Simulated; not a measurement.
# Charge state +1 of F_i (8-fold void) in KF (Fm-3m), part 2 of 2

Aim: the structure, spin and electronic states of F_i (8-fold void) in KF (Fm-3m) with charge +1. The model is a cell of 54 host atoms with 1 F put in.

Plane-wave PAW DFT, PBEsol; relaxation and single points of a defect supercell at fixed charge in a uniform background.

So far: Set-up; Relaxation, PBEsol.

### Step 3. Single point

Level of this step: plane-wave PAW DFT, PBEsol; single point of a charged defect supercell on the structure relaxed with PBEsol; PAW set soft_1.

Defect states can disperse in a cell of this size, so the energy is taken again at a 2×2×2 shifted mesh, on the relaxed structure. This run also reports how far each state near the gap is spread, and the spin density at the nuclei.

The sampling is now a 2×2×2 shifted mesh.

qp1_M2.point/input.yaml reads:

```yaml
crystal:
  checkpoint: "../qp1_M2.relax.run"
  host: checkpoint
total_charge: 1
basis:
  ecutwfc: 420
  xc_grid: 2
hamiltonian:
  xc: pbesol
  pseudopotentials: { kind: paw, paw: { folder: soft_1 }, xc_functional: pbe }
kpoints:
  mp_grid: { grid: [2, 2, 2], shift: [0.5, 0.5, 0.5] }
magnetization:
  spin_polarized: true
  initial_magnetization: 2
  spin_locking: { lock_magnetization: hard }
scf:
  occupations: { method: fermi_dirac, width: 0.01 }
  max_iter: 80
output:
  forces: true
  eigenvalues: true
  charged_corrections:
    epsilon: 2.02
    static_epsilon: 6.21
    defect_position: [0.75, 0.75, 0.083333]
  eigenstates: { localisation: true }
  populations: true
  efg: {}
checkpoint:
  read: "../qp1_M2.relax.run"
  write: "../qp1_M2.point.run"
  compress: false
  write_wavefunctions: false
  write_every: 100000
```

Command:

```console
> dft run input.yaml --threads 4 --pin off --max-ram 7536MiB --backend cpu --events-out ev --progress --plain --runs-dir out
```

Numbers of over 12 decimals in the logs are rounded to 6 here.

What it wrote:

```text
[...]
crystal.checkpoint: the structure is that of <dir>, a `relax` run, at its step 8: its result, under pbesol at a charge of 1 e; 55 atoms read, 0 with a starting moment; crystal.structure_sha256 for this input is
[...]
Crystal: 55 atoms, lattice volume = 1009.949 Å³
Basis set: ecut = 420 eV, 19795 PW (Γ), exchange–correlation on 160×160×160 points (8 copies of the dense FFT grid, shifted against one another)
Bands: 275, of which v1, the nominal top of the filled ones, is band 219 counted from 1 (218 counted from 0)
Symmetry: 1 space group operations
[...]
k-points: 4 of 8 (time reversal used)
[...]
Stability of the state it starts from, as read at its close in the collinear treatment: not read negative (Ritz values of 1 − χ₀K, real part plus size of imaginary part, from 0.77 to 1.1, by its mixing steps under no symmetry); [...]
Starting moments: Σ|m| = 2 μB on 55 of 55 sites; this step starts from the density that it was given
[...]
iter 1 solved again at ethr=1.50e-5 eV; its pass at ethr=3.10e-3 eV (dr2=6.57e-2 eV) is discarded
SCF iter   1: F=—  HF=-63414.608611 eV  |F-HF|=—  |Δ(HF+E_count)|=         —  Δρ=2.81e-3 (↑1.71e-5 ↓2.81e-3)  dr2=6.46e-2  dr2_m=1.82e-2  M=2.000 μB ∫|m|=2.125 μB  β_m=0.30  ethr=1.50e-5  ⟨swp⟩=11.4  Hψ=15619  notcnv=0  defer=17
[...]
spin=Collinear: Kerker preconditioning applied to the charge; magnetization (m = ρ↑ − ρ↓) channel mixes plain (no charge-response kernel on spin).
SCF iter   2: F=—  HF=-63414.611986 eV  |F-HF|=—  |Δ(HF+E_count)|=   3.37e-3  Δρ=4.02e-3 (↑3.70e-4 ↓4.02e-3)  dr2=1.86e-1  dr2_m=3.40e-2  M=2.000 μB ∫|m|=2.126 μB  β_m=0.16  ethr=1.48e-5  ⟨swp⟩=2.0  Hψ=3509  notcnv=0  defer=250  recentre
[...]
SCF iter  21: F=-63414.607904 eV  HF=-63414.607904 eV  |F-HF|=5.09e-10  |Δ(HF+E_count)|=   1.50e-9  Δρ=5.83e-7 (↑1.70e-7 ↓5.83e-7)  dr2=3.26e-9  dr2_m=7.67e-10  M=2.000 μB ∫|m|=2.119 μB  ethr=1.28e-11  ⟨swp⟩=1.0  Hψ=4029  notcnv=0
SCF 1 converged in 21 iterations: F = -63414.607904 eV  dr2 = 3.26e-9
[...]
SCF converged after 21 iterations
[...]
Magnetization: 2.0000 μB (220.0000 up, 218.0000 down)
Absolute magnetization: 2.1199 μB (∫|ρ↑−ρ↓|, with the PAW one-centre terms)
[...]
Per-site moments (μB) at R_I (Å): [(0.000467625, 1.082837), (0.035199, 1.092782), (0.000133815, 1.092782), [... 52 left out ...]
Free energy (F): -63414.607904 eV
[...]
Internal energy: -63414.592916 eV  (E = F + TS)
E sigma→0 (E₀):  -63414.600410 eV
Entropy (-TS):   -0.014989 eV (-0.273 meV/atom)
Fermi energy:    1.480346 (↑ 4.716369, ↓ 1.480346) eV
[...]
--- Forces (eV/Å), atoms counted from 1 ---
  atom   1  K     -0.00276338    -0.00249055    -0.01093526
  atom   2  F     -0.00559589    -0.00767045     0.00505277
  [... 10 atoms left out ...]
  atom  13  K      0.00235007    -0.00080405    -0.00643876
  [... 18 atoms left out ...]
  atom  32  F     -0.00009211    -0.00115010     0.00511647
  [... 4 atoms left out ...]
  atom  37  K     -0.00078422     0.00121092    -0.00760410
  [... 6 atoms left out ...]
  atom  44  F     -0.00332259     0.00012989     0.00090237
  atom  45  K     -0.00223143     0.00134100    -0.00131373
  [... 3 atoms left out ...]
  atom  49  K      0.00058055     0.00142612     0.01085591
  atom  50  F      0.00706241     0.00855897     0.00622810
  atom  51  K     -0.00384463    -0.00388968     0.01559887
  [... 2 atoms left out ...]
  atom  54  F      0.00033584    -0.00211208     0.00175366
  atom  55  F      0.00069347    -0.00378419    -0.01447701
  max |Σ_I F_I| component: 1.90e-6 eV/Å
--- PAW observables at the nuclei: V_zz in 10²¹ V/m², potentials from the cell's mean, atoms counted from 1 ---
  [... 24 lines on atoms farther from the defect left out ...]
  atom  13  K  V_zz =    -1.026880   η = 0.0480   by run symmetry: allowed
            electrostatic potential = -2064.441253 V   contact ρ = 34984.363927 e/Å³   contact ρ_s (e/Å³): all electrons -0.050078, valence -0.049582
  [... 36 lines on atoms farther from the defect left out ...]
  atom  32  F  V_zz =   +13.407232   η = 0.0304   by run symmetry: allowed
[...]
atom  37  K  V_zz =    -0.945308   η = 0.0718   by run symmetry: allowed
[...]
atom  44  F  V_zz =   +14.539600   η = 0.0352   by run symmetry: allowed
[...]
atom  45  K  V_zz =    +0.261983   η = 0.4937   by run symmetry: allowed
[...]
atom  49  K  V_zz =    -1.757312   η = 0.1462   by run symmetry: allowed
[...]
atom  50  F  V_zz =    +4.891997   η = 0.0448   by run symmetry: allowed
[...]
atom  51  K  V_zz =    -1.744979   η = 0.1381   by run symmetry: allowed
[...]
atom  54  F  V_zz =    +4.950482   η = 0.0321   by run symmetry: allowed
[...]
atom  55  F  V_zz =   +21.275651   η = 0.3857   by run symmetry: allowed
[...]
--- Charged-cell corrections in eV (Makov–Payne, q = +1.000 e, ε = 2.020 of the electrons, 6.210 with the ions) ---
[...]
E_corr1          = +1.026070  (monopole, q²α_M/2εL)
  F Makov-Payne    = n/a  (the rows are of the electrons' constant alone; dft place-levels tells what screens the charge)
[...]
--- Band table (eV; the first three rows and the last of 8) ---
[...]
[... further k-points left out ...]
--- Löwdin populations: 55 sites ---
  site symbol       q [e]    m [muB]
     0      K      8.1389    -0.0002
     1      F      7.7468     0.0362
  [... 10 atoms left out ...]
    12      K      8.1413    -0.0017
  [... 18 atoms left out ...]
    31      F      7.5453     0.3099
  [... 4 atoms left out ...]
    36      K      8.1415    -0.0016
  [... 6 atoms left out ...]
    43      F      7.5279     0.3322
    44      K      8.1387    -0.0003
  [... 3 atoms left out ...]
    48      K      8.1350    -0.0018
    49      F      7.6845     0.1224
    50      K      8.1350    -0.0018
  [... 2 atoms left out ...]
    53      F      7.6843     0.1226
    54      F      7.3509     0.5547
  spilling = 0.004804 (of n_electrons = 438.000000)
```

Wall time 4.2 min (4 threads of Arm Neoverse V1, shared host); peak memory 5.3 GiB.

Under PBEsol at a 2×2×2 shifted mesh the largest force component on this structure is 0.02 eV/Å.

States next to the filling edge at the first k-point, on the run's own zero (eigenstates.tsv). The participation number counts the atoms that a state is spread over, of 55; bands count from 0.

| spin | band | energy (eV) | occupation | participation | largest share on | share |
| --- | --- | --- | --- | --- | --- | --- |
| down | 213 | 1.435 | 0.99 | 23.6 | F30 | 0.07 |
| down | 214 | 1.440 | 0.98 | 22.4 | F30 | 0.09 |
| down | 215 | 1.442 | 0.98 | 16.8 | F52 | 0.10 |
| down | 216 | 1.468 | 0.78 | 21.0 | F30 | 0.09 |
| down | 217 | 1.472 | 0.69 | 16.7 | F30 | 0.09 |
| down | 218 | 1.486 | 0.36 | 12.4 | F54 | 0.18 |
| down | 219 | 2.333 | 0.00 | 3.0 | F55 | 0.44 |
| down | 220 | 8.000 | 0.00 | 54.4 | F30 | 0.02 |
| down | 221 | 9.320 | 0.00 | 54.0 | F30 | 0.02 |
| down | 222 | 9.922 | 0.00 | 48.2 | K51 | 0.04 |
| down | 223 | 9.939 | 0.00 | 49.0 | K33 | 0.03 |
| up | 214 | 1.388 | 1.00 | 18.7 | F2 | 0.09 |
| up | 215 | 1.391 | 1.00 | 16.7 | F52 | 0.11 |
| up | 216 | 1.399 | 1.00 | 13.9 | F24 | 0.10 |
| up | 217 | 1.406 | 1.00 | 15.9 | F30 | 0.13 |
| up | 218 | 1.421 | 1.00 | 16.5 | F30 | 0.08 |
| up | 219 | 1.426 | 1.00 | 19.2 | F30 | 0.09 |
| up | 220 | 7.993 | 0.00 | 54.4 | F30 | 0.02 |
| up | 221 | 9.309 | 0.00 | 54.0 | F30 | 0.02 |
| up | 222 | 9.909 | 0.00 | 48.1 | K51 | 0.04 |
| up | 223 | 9.921 | 0.00 | 48.6 | F44 | 0.03 |
| up | 224 | 9.943 | 0.00 | 50.4 | F30 | 0.04 |

Löwdin populations of the atoms near the centre, and their excess over far atoms of the same element, which can also hold differences between inequivalent host sites (the log counts sites from 0):

| atom | distance from the centre (Å) | electrons | excess |
| --- | --- | --- | --- |
| F55 | 0.59 | 7.351 | -0.404 |
| K37 | 2.27 | 8.141 | 0.002 |
| K13 | 2.28 | 8.141 | 0.002 |
| F32 | 2.41 | 7.545 | -0.209 |
| F44 | 2.42 | 7.528 | -0.227 |
| F50 | 2.44 | 7.685 | -0.070 |
| F54 | 2.45 | 7.684 | -0.070 |
| K49 | 2.64 | 8.135 | -0.005 |

The largest moments in the atoms' spheres: F55 0.54, F44 0.32, F32 0.30, F54 0.12, F50 0.12, F52 0.04 μB.

Isotropic hyperfine couplings from the contact spin densities (Fermi contact term with core polarisation, no dipolar part), the largest:

```
atom  isotope  distance from the centre (Å)  contact spin density (e/Å³)  A (MHz)
 F44      19F                          2.42                        0.339    105.7
 F32      19F                          2.41                        0.286     89.1
 F55      19F                          0.59                        0.119     37.1
 F50      19F                          2.44                       0.0161      5.0
 F54      19F                          2.45                       0.0159      5.0
  F2      19F                          5.78                      0.00567      1.8
 F52      19F                          5.78                      0.00541      1.7
 F16      19F                          5.76                      0.00451      1.4
 F40      19F                          5.75                      0.00443      1.4
  F4      19F                          6.89                      0.00429      1.3
```

From the caveats of place-levels on the PBEsol run of this state at a 2×2×2 shifted mesh, each cut to its opening words:

- charge +1 (2 μB): it parts from the run at its places by a charge that spreads by about 2.6 Å along one vector (1.6 Å or more is wide), by its potential at epsilon 2.02, taken [...]
- charge +1 (2 μB): its displacements don't fall off away from the defect: farther atoms stand 0.021 Å off the host's places

### Step 4. Results

| Quantity | Value |
| --- | --- |
| charge | +1 |
| total moment | 2.00 μB, locked in the input |
| energy over the lowest state of this charge, uncorrected | 0.16 eV |
| energy gained in the first finished relaxation of this state as set up | 0.80 eV, from the start as set up |
| largest displacement from the places given at the start | 0.58 Å |
| neighbours of F55 | F 2.13, F 2.17, K 2.38, K 2.38, K 2.65, K 2.68 Å |
| states at the filling edge | filled in part |
| largest moment in an atom's sphere | 0.54 μB on F55 |

In words: At charge +1 the cell relaxes by 0.80 eV from its start (a figure that depends in part on that start) in its first finished relaxation; after the last one (PBEsol) atoms stand up to 0.58 Å from the places given at the start. place-levels (PBEsol) holds charge +1 at 0 μB (lowest) and 2 μB (0.02 eV over the lowest), and puts (+1/0) at -0.21 eV above the valence top, with a gap of 6.15 eV. Another run of this charge, with another spin or start, lies 0.16 eV lower under PBEsol at a 2×2×2 shifted mesh, a margin that sampling or further relaxation can turn. The energy fell by 0.805 eV from the randomly displaced start; against the sites as typed, F55 ends farthest off, by 0.58 Å, once the mean shift is taken out. Under PBEsol at a 2×2×2 shifted mesh, some levels at the filling edge are filled in part, under a smearing of 0.01 eV. What this leaves open: PBEsol makes the gap too small and tends to spread out bound carriers.

[Logs are printed without paths, hosts, clocks, repeated set-up lines and the standing remarks that a program may print on its own settings, such as how far it seeks lower states.]

[Hosts, paths, dates, database ids (printed as entryN), source tags and the programs' standing remarks are cut or masked in the printed files.]

[A defect's name tells the site on which it was built; relaxed atoms can leave that site.]

[For some hosts the program warned that the k-mesh of the response run may be too coarse for force constants and the static dielectric constant; such warnings are not shown here.]
